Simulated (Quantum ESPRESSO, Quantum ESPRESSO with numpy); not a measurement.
Records of electronic-structure calculations.

**Carriers in SrO**

Symmetry: P6_3/mmc, No. 194, hexagonal system. Conventional cell: a = 4.187 Å, b = 4.187 Å, c = 5.046 Å, α = 90.00°, β = 90.00°, γ = 120.00°. Nearest to Sr lie 5 O at 2.42 to 2.52 Å. Nearest to O lie 5 Sr at 2.42 to 2.52 Å. Farther neighbours and most contacts between anions are not listed.

```
Sr O
1.0
     4.18676    0.00000    0.00000
    -2.09338    3.62584    0.00000
     0.00000    0.00000    5.04634
Sr O
2 2
Direct
  0.33333 0.66667 0.93749
  0.66667 0.33333 0.43749
  0.33333 0.66667 0.43751
  0.66667 0.33333 0.93751
```

```yaml
method: DFT LDA, scalar-relativistic, plane waves, PseudoDojo norm-conserving pseudopotentials
program: Quantum ESPRESSO 7.5 and Quantum ESPRESSO with numpy post-processing
settings_of_one_run: cutoff 84 Ry, 6×6×6 k-mesh, fixed occupations, SCF threshold 1.00e-11 Ry
cost: 6 runs, 6.9 min in all on 4 MPI ranks of Arm Neoverse V2, shared host (the runs of this entry)
notes: Semilocal functionals usually give gaps that are too small, and light masses that are too light along with them. Spin–orbit coupling is left out, which can shift and split bands of the heavier elements.
gap: 2.654 eV, direct
valence_band_maximum: Γ
conduction_band_minimum: Γ
electron_masses_m: 0.356, 0.356, 0.477
hole_masses_m: 0.315, 3.92, 3.92
seebeck_coefficient_at_300_k_n_type_1e19_cm_minus3_x_y_z: -188, -188, -188 µV/K
seebeck_coefficient_at_300_k_p_type_1e19_cm_minus3_x_y_z: 472, 472, 422 µV/K
```

SrO has a direct gap of 2.65 eV at this level, from Γ to Γ, with conductivity masses of 0.39 mₑ (from the curvature) for electrons and 0.81 mₑ for holes. At 1e20 cm⁻³ and 300 K the power factor over τ is larger for holes, by a factor of 7.4; equal relaxation times are assumed, which favours heavy bands.

[Launcher and loader lines and one remark on files are left out of these logs.]

[Logs are printed without paths, hosts, clocks, repeated set-up lines and the standing remarks that a program may print on its own settings, such as how far it seeks lower states.]

[Hosts, paths, dates, database ids (printed as entryN), source tags and the programs' standing remarks are cut or masked in the printed files.]
